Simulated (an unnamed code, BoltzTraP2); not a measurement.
## Strain and the band edges of MgTe

Wanted: volume and shear deformation potentials of MgTe, with elastic constants from the same runs. The cell was relaxed beforehand at this level; its volume lies 5.3 % under that of the starting entry.

Calculated with the unnamed code; DFT LDA, scalar-relativistic, plane waves, PAW.

### Step 1. The structure

The structure is hexagonal, space group P6_3/mmc (No. 194). The conventional cell has a = 4.137 Å, b = 4.137 Å, c = 6.744 Å, α = 90.00°, β = 90.00°, γ = 120.00°. Nearest to Mg lie 6 Te at 2.92 Å. Nearest to Te lie 6 Mg at 2.92 Å. Farther neighbours and most contacts between anions are not listed.

### Step 2. Tighter thresholds

The runs that follow take small differences, which need a base closer to rest than an ordinary relaxation gives.

File input.yaml:

```yaml
crystal:
  lattice:
    - [4.1365573261, 0.0, 0.0]
    - [-2.0682786631, 3.5823637286, 0.0]
    - [0.0, 0.0, 6.7443504238]
  atoms:
    - { symbol: Mg, position: [0.0, 0.0, 0.5] }
    - { symbol: Mg, position: [0.0, 0.0, 0.0] }
    - { symbol: Te, position: [0.3333333333, 0.6666666667, 0.25] }
    - { symbol: Te, position: [0.6666666667, 0.3333333333, 0.75] }
kpoints:
  mp_grid: { grid: [9, 9, 4] }
hamiltonian:
  xc: lda
scf:
  occupations: { method: fixed }
output:
  forces: true
  stress: true
  eigenvalues: true
  write_density: true
  write_potential: true
  elf: true
  volumetric_format: npy
relax:
  adjacent_minimum: "off"
  f_tol: 0.001
  max_steps: 60
  cell: { stress_tol: 0.01 }
```

Run with:

```sh
> dft run input.yaml --threads 2 --pin off --max-ram 5120MiB --backend cpu --events-out ev --progress --plain --runs-dir out
```

Numbers of over 12 decimals in the logs are rounded to 6 here.

The program printed:

```text
Engine: dft, aarch64-unknown-linux-gnu
Pseudopotentials: kind: paw
Pseudopotential: Mg, paw, valence charge 10, recommended cutoff 420 eV (normal), Mg.paw
Pseudopotential: Te, paw, valence charge 16, recommended cutoff 420 eV (normal), Te.paw
Functional definition: SPW92
  exchange = slater_x
  correlation = pw_c
Crystal: 4 atoms, lattice volume = 99.942 Å³
Basis set: ecut = 420 eV, 1943 PW (Γ)
[...]
F+E_penalty+E_count = -17461.05423234 eV   max|allowed force component| = 4.265e-18 eV/Å   (the final SCF, on the basis selected at the relaxed cell)
  cell:  # Å, volume = 99.9237 Å³
    - [4.136789, 2.886919256790167e-11, 0]
    - [-2.068394, 3.582564, 0]
    - [0, 0, 6.742348]
  atoms:
    - { symbol: Mg, position: [0, 0, 0.500000] }
    - { symbol: Mg, position: [0, 0, 0] }
    - { symbol: Te, position: [0.333333, 0.666667, 0.250000] }
    - { symbol: Te, position: [0.666667, 0.333333, 0.750000] }
[key lines of the parts left out:]
SCF converged after 7 iterations
Free energy (F): -17461.054232 eV
Fermi energy:    8.119452 eV
P = ⅓ Tr σ = -0.0000 GPa (-0.000 kbar)
```

Wall time 13 s (2 threads of Arm Neoverse V1, shared host); peak memory 0.4 GiB; 26 s of CPU time.

Little changed from the start: no atom moved by 0.005 Å and no cell edge by 0.1 %.

This step gave:

```yaml
free_energy: -17461.0542 eV
pressure: -5.04e-7 GPa
energy_per_atom: -4365.2636 eV
volume_per_atom: 24.98 Å³
vbm_k: 0, 0, 0
cbm_k: 0.3333, 0.3333, 0
gap_on_the_ground_state_mesh: 0.7644 eV
direct_gap_on_the_ground_state_mesh: 2.025 eV
```

### Step 3. Effective masses

The curvature is taken from levels at small steps around each extremum, in 13 directions and at two step lengths.

File input.yaml:

```yaml
crystal:
  lattice:
    - [4.136788616, 0.0, 0.0]
    - [-2.068394308, 3.5825640315, 0.0]
    - [0.0, 0.0, 6.7423476811]
  atoms:
    - { symbol: Mg, position: [0.0, 0.0, 0.5] }
    - { symbol: Mg, position: [0.0, 0.0, 0.0] }
    - { symbol: Te, position: [0.3333333333, 0.6666666667, 0.25] }
    - { symbol: Te, position: [0.6666666667, 0.3333333333, 0.75] }
kpoints:
  mp_grid: { grid: [9, 9, 4] }
hamiltonian:
  xc: lda
scf:
  occupations: { method: gaussian, width: 0.01 }
  n_extra_bands: 10
output:
  eigenvalues: true
  eigenstates:
    kpoints:
      - [0.333333333, 0.333333333, 0.0]
      - [0.338600456, 0.330699772, 0.0]
      - [0.333333333, 0.337894796, 0.0]
      - [0.333333333, 0.333333333, 0.008584624]
      - [0.337057752, 0.334696565, 0.0]
      - [0.337057752, 0.328245683, 0.0]
      - [0.337057752, 0.331471124, 0.006070246]
      - [0.337057752, 0.331471124, -0.006070246]
      [... 151 more points cut here ...]
checkpoint:
  read: start.run
  write: ck
  compress: false
  write_wavefunctions: false
  write_every: 100000
```

The program printed:

```text
[...]
Crystal: 4 atoms, lattice volume = 99.924 Å³
Basis set: ecut = 420 eV, 1943 PW (Γ)
Bands: 36, of which v1, the nominal top of the filled ones, is band 26 counted from 1 (25 counted from 0)
Symmetry: 24 space group operations
[...]
k-points: 36 of 324
[...]
--- Band table (eV; the first three rows and the last of 36) ---
  k-point 0: bands = [... 22 lower, 7.4986, 7.9671, 7.9671, 8.1195, 10.1446, 11.0978, 13.2146, 13.4940, ... 6 higher]
  k-point 1: bands = [... 22 lower, 7.5707, 7.5707, 7.9044, 7.9044, 10.8086, 11.1468, 13.2040, 13.2040, ... 6 higher]
  k-point 2: bands = [... 22 lower, 7.7421, 7.7421, 7.7421, 7.7421, 11.1632, 11.1632, 13.1297, 13.1297, ... 6 higher]
  k-point 35: bands = [... 22 lower, 4.2595, 4.2595, 7.3521, 7.3521, 11.5164, 11.5164, 11.5240, 11.5240, ... 6 higher]
[key lines of the parts left out:]
SCF converged after 3 iterations
Free energy (F): -17461.054232 eV
Fermi energy:    8.501622 eV
```

The job ended after 13 s (2 threads; peak memory 0.49 GiB).

This step gave:

| Property | Result |
| --- | --- |
| gap | 0.7644 eV |
| least direct gap at the extrema | 2.025 eV |

Principal masses from central differences at 0.008 and 0.03 1/Å; none where several bands meet, where no mass tensor could be fitted or where the gap at the point is too small for a parabola. Band extrema:

```csv
band,point,k1,k2,k3,valleys in the zone,degeneracy,E - E_VBM (eV),direct gap there (eV),m1 (m_e),m2 (m_e),m3 (m_e),DOS mass of one valley (m_e),conductivity mass (m_e),non-parabolicity (1/eV)
conduction,K,0.3333,0.3333,0,2,1,0.7644,3.105,0.224,0.317,0.317,0.282,0.279,-
conduction,"(0,-0.5,0.32)",0,-0.5,0.3195,6,1,1.531,2.583,0.175,0.227,0.669,0.299,0.258,-
valence,Γ,0,0,0,1,1,0,2.025,0.102,2.09,2.09,0.765,0.28,4
```

The refined gap is 0.764 eV, within a few meV of the value on the ground-state mesh. Spin–orbit coupling is left out, and with these heavy atoms it can move the edges and change the masses.

### Step 4. Strained cell: uniform, +0.5 %

Uniform scaling of the cell gives the volume potentials and the stiffness against it.

The cell differs from the one that the last finished run ended in (a 4.137 → 4.157 Å, b 4.137 → 4.157 Å, c 6.742 → 6.776 Å).

File input.yaml:

```yaml
crystal:
  lattice:
    - [4.1574725591, 0.0, 0.0]
    - [-2.0787362796, 3.6004768517, 0.0]
    - [0.0, 0.0, 6.7760594195]
  atoms:
    - { symbol: Mg, position: [0.0, 0.0, 0.5] }
    - { symbol: Mg, position: [0.0, 0.0, 0.0] }
    - { symbol: Te, position: [0.3333333333, 0.6666666667, 0.25] }
    - { symbol: Te, position: [0.6666666667, 0.3333333333, 0.75] }
kpoints:
  mp_grid: { grid: [6, 6, 4] }
hamiltonian:
  xc: lda
scf:
  occupations: { method: gaussian, width: 0.01 }
  n_extra_bands: 7
output:
  forces: true
  stress: true
  eigenvalues: true
  eigenstates: { kpoints: [[0.333333333, 0.333333333, 0.0], [0.0, 0.0, 0.0]] }
  write_potential: true
  volumetric_format: npy
```

The program printed:

```text
[...]
Crystal: 4 atoms, lattice volume = 101.430 Å³
Basis set: ecut = 420 eV, 1973 PW (Γ)
Bands: 33, of which v1, the nominal top of the filled ones, is band 26 counted from 1 (25 counted from 0)
Symmetry: 24 space group operations
[...]
k-points: 21 of 144
[...]
k-point 0: bands = [... 22 lower, 7.3167, 7.7702, 7.7702, 7.9185, 9.8485, 10.8781, 13.0316, 13.2792, ... 3 higher]
  k-point 1: bands = [... 22 lower, 7.3867, 7.3867, 7.7096, 7.7096, 10.5344, 10.9217, 12.9983, 12.9983, ... 3 higher]
  k-point 2: bands = [... 22 lower, 7.5527, 7.5527, 7.5527, 7.5527, 10.9200, 10.9200, 12.9275, 12.9275, ... 3 higher]
  k-point 20: bands = [... 22 lower, 4.1377, 4.1377, 7.1729, 7.1729, 11.2938, 11.2938, 11.3179, 11.3179, ... 3 higher]
[key lines of the parts left out:]
SCF converged after 6 iterations
Free energy (F): -17461.041775 eV
Fermi energy:    8.299655 eV
P = ⅓ Tr σ = -0.7479 GPa (-7.479 kbar)
```

Run time: 2.9 s. Hardware: 2 threads; peak memory 0.36 GiB; 5.5 s of CPU time.

From the run's Fermi level; bands 1 to 26 are filled. Levels at the listed points:

```
    k1      k2  k3  band 24 (eV)  band 25 (eV)  band 26 (eV)  band 27 (eV)  band 28 (eV)  band 29 (eV)
0.3333  0.3333   0        -3.288        -2.669        -2.669        0.3812         5.456         5.787
     0       0   0       -0.5294       -0.5294       -0.3812         1.549         2.579         4.732
```

The pressure is -0.75 GPa.

The run ends at a pressure of -0.75 GPa.

### Step 5. Strained cell: uniform, -0.5 %

The same strain reversed: the difference of the two runs gives the linear term.

The cell differs from the one that the last finished run ended in (a 4.157 → 4.116 Å, b 4.157 → 4.116 Å, c 6.776 → 6.709 Å).

input.yaml: that of step 4 with these lines changed.

```diff
@@ -2,5 +2,5 @@
   lattice:
-    - [4.1574725591, 0.0, 0.0]
-    - [-2.0787362796, 3.6004768517, 0.0]
-    - [0.0, 0.0, 6.7760594195]
+    - [4.1161046729, 0.0, 0.0]
+    - [-2.0580523365, 3.5646512114, 0.0]
+    - [0.0, 0.0, 6.7086359427]
   atoms:
```

The program printed:

```text
[...]
Crystal: 4 atoms, lattice volume = 98.432 Å³
Basis set: ecut = 420 eV, 1919 PW (Γ)
Bands: 33, of which v1, the nominal top of the filled ones, is band 26 counted from 1 (25 counted from 0)
Symmetry: 24 space group operations
[...]
k-points: 21 of 144
[...]
k-point 0: bands = [... 22 lower, 7.6886, 8.1727, 8.1727, 8.3287, 10.4487, 11.3226, 13.4014, 13.7138, ... 3 higher]
  k-point 1: bands = [... 22 lower, 7.7630, 7.7630, 8.1078, 8.1078, 11.0887, 11.3768, 13.4141, 13.4141, ... 3 higher]
  k-point 2: bands = [... 22 lower, 7.9399, 7.9399, 7.9399, 7.9399, 11.4109, 11.4109, 13.3359, 13.3359, ... 3 higher]
  k-point 20: bands = [... 22 lower, 4.3864, 4.3864, 7.5389, 7.5389, 11.7194, 11.7194, 11.7579, 11.7579, ... 3 higher]
[key lines of the parts left out:]
SCF converged after 6 iterations
Free energy (F): -17461.041199 eV
Fermi energy:    8.709198 eV
P = ⅓ Tr σ = 0.8508 GPa (8.508 kbar)
```

Run time: 2.8 s. Hardware: 2 threads; peak memory 0.36 GiB; 5.3 s of CPU time.

From the run's Fermi level; bands 1 to 26 are filled. Levels at the listed points:

```
    k1      k2  k3  band 24 (eV)  band 25 (eV)  band 26 (eV)  band 27 (eV)  band 28 (eV)  band 29 (eV)
0.3333  0.3333   0        -3.405        -2.776        -2.776        0.3805         5.601         5.862
     0       0   0       -0.5365       -0.5365       -0.3805          1.74         2.614         4.692
```

The pressure is 0.85 GPa.

The run ends at a pressure of 0.85 GPa.

### Step 6. Strained cell: along x, +0.5 %

A stretch along x gives the potentials and stresses for that axis.

The cell differs from the one that the last finished run ended in (a 4.116 → 4.157 Å, b 4.116 → 4.142 Å, c 6.709 → 6.742 Å).

input.yaml: that of step 5 with these lines changed.

```diff
@@ -2,5 +2,5 @@
   lattice:
-    - [4.1161046729, 0.0, 0.0]
-    - [-2.0580523365, 3.5646512114, 0.0]
-    - [0.0, 0.0, 6.7086359427]
+    - [4.1574725591, 0.0, 0.0]
+    - [-2.0787362796, 3.5825640315, 0.0]
+    - [0.0, 0.0, 6.7423476811]
   atoms:
@@ -24 +24,5 @@
   volumetric_format: npy
+relax:
+  adjacent_minimum: "off"
+  f_tol: 0.002
+  max_steps: 30
```

The program printed:

```text
[...]
k-point 38: bands = [... 22 lower, 5.3470, 5.3470, 7.0396, 7.0396, 10.8282, 10.8282, 12.7026, 12.7026, ... 3 higher]
--- Relaxed structure (3 steps of the walk, 3 accepted, 0 SCFs on fresh bases) ---
  F+E_penalty+E_count = -17461.04473030 eV   max|allowed force component| = 1.116e-5 eV/Å
  atoms:
    - { symbol: Mg, position: [0, 0, 0.5] }
    - { symbol: Mg, position: [0, 0, 0.0] }
    - { symbol: Te, position: [0.333512, 0.667025, 0.25] }
    - { symbol: Te, position: [0.666488, 0.332975, 0.75] }
[key lines of the parts left out:]
SCF converged after 3 iterations
Free energy (F): -17461.044730 eV
Fermi energy:    8.445280 eV
P = ⅓ Tr σ = -0.2357 GPa (-2.357 kbar)
```

The job ended after 12 s (2 threads; peak memory 0.4 GiB; 22 s of CPU time).

No atom moved by 0.005 Å in the relaxation.

From the run's Fermi level; bands 1 to 26 are filled. Levels at the listed points:

```
    k1      k2  k3  band 24 (eV)  band 25 (eV)  band 26 (eV)  band 27 (eV)  band 28 (eV)  band 29 (eV)
0.3333  0.3333   0        -3.334         -2.72        -2.705        0.3748         5.471         5.821
     0       0   0       -0.5674       -0.5379       -0.3747         1.593         2.562         4.725
```

### Step 7. Strained cell: along x, -0.5 %

The same strain reversed: the difference of the two runs gives the linear term.

The cell differs from the one that the last finished run ended in (a 4.157 → 4.116 Å, b 4.142 → 4.132 Å, γ 120.1 → 119.9°).

input.yaml: that of step 6 with these lines changed.

```diff
@@ -2,4 +2,4 @@
   lattice:
-    - [4.1574725591, 0.0, 0.0]
-    - [-2.0787362796, 3.5825640315, 0.0]
+    - [4.1161046729, 0.0, 0.0]
+    - [-2.0580523365, 3.5825640315, 0.0]
     - [0.0, 0.0, 6.7423476811]
```

The program printed:

```text
[...]
Crystal: 4 atoms, lattice volume = 99.424 Å³
Basis set: ecut = 420 eV, 1943 PW (Γ)
Bands: 33, of which v1, the nominal top of the filled ones, is band 26 counted from 1 (25 counted from 0)
Symmetry: 8 space group operations
[...]
k-points: 39 of 144
[...]
--- Relaxed structure (3 steps of the walk, 3 accepted, 0 SCFs on fresh bases) ---
  F+E_penalty+E_count = -17461.04435455 eV   max|allowed force component| = 1.746e-5 eV/Å
  atoms:
    - { symbol: Mg, position: [0, 0, 0.500000] }
    - { symbol: Mg, position: [0, 0, 0] }
    - { symbol: Te, position: [0.333132, 0.666265, 0.250000] }
    - { symbol: Te, position: [0.666868, 0.333735, 0.750000] }
[key lines of the parts left out:]
SCF converged after 3 iterations
Free energy (F): -17461.044355 eV
Fermi energy:    8.560225 eV
P = ⅓ Tr σ = 0.2919 GPa (2.919 kbar)
```

It took 11 s on 2 threads; peak memory 0.4 GiB.

No atom moved by 0.005 Å in the relaxation.

From the run's Fermi level; bands 1 to 26 are filled. Levels at the listed points:

| k1 | k2 | k3 | band 24 (eV) | band 25 (eV) | band 26 (eV) | band 27 (eV) | band 28 (eV) | band 29 (eV) |
| --- | --- | --- | --- | --- | --- | --- | --- | --- |
| 0.3333 | 0.3333 | 0 | -3.358 | -2.739 | -2.724 | 0.3876 | 5.584 | 5.826 |
| 0 | 0 | 0 | -0.5289 | -0.4973 | -0.3875 | 1.693 | 2.63 | 4.699 |

(Continued in part 2 of 2.)

[Launcher and loader lines and one remark on files are left out of these logs.]

[Logs are printed without paths, hosts, clocks, repeated set-up lines and the standing remarks that a program may print on its own settings, such as how far it seeks lower states.]

[Hosts, paths, dates, database ids (printed as entryN), source tags and the programs' standing remarks are cut or masked in the printed files.]
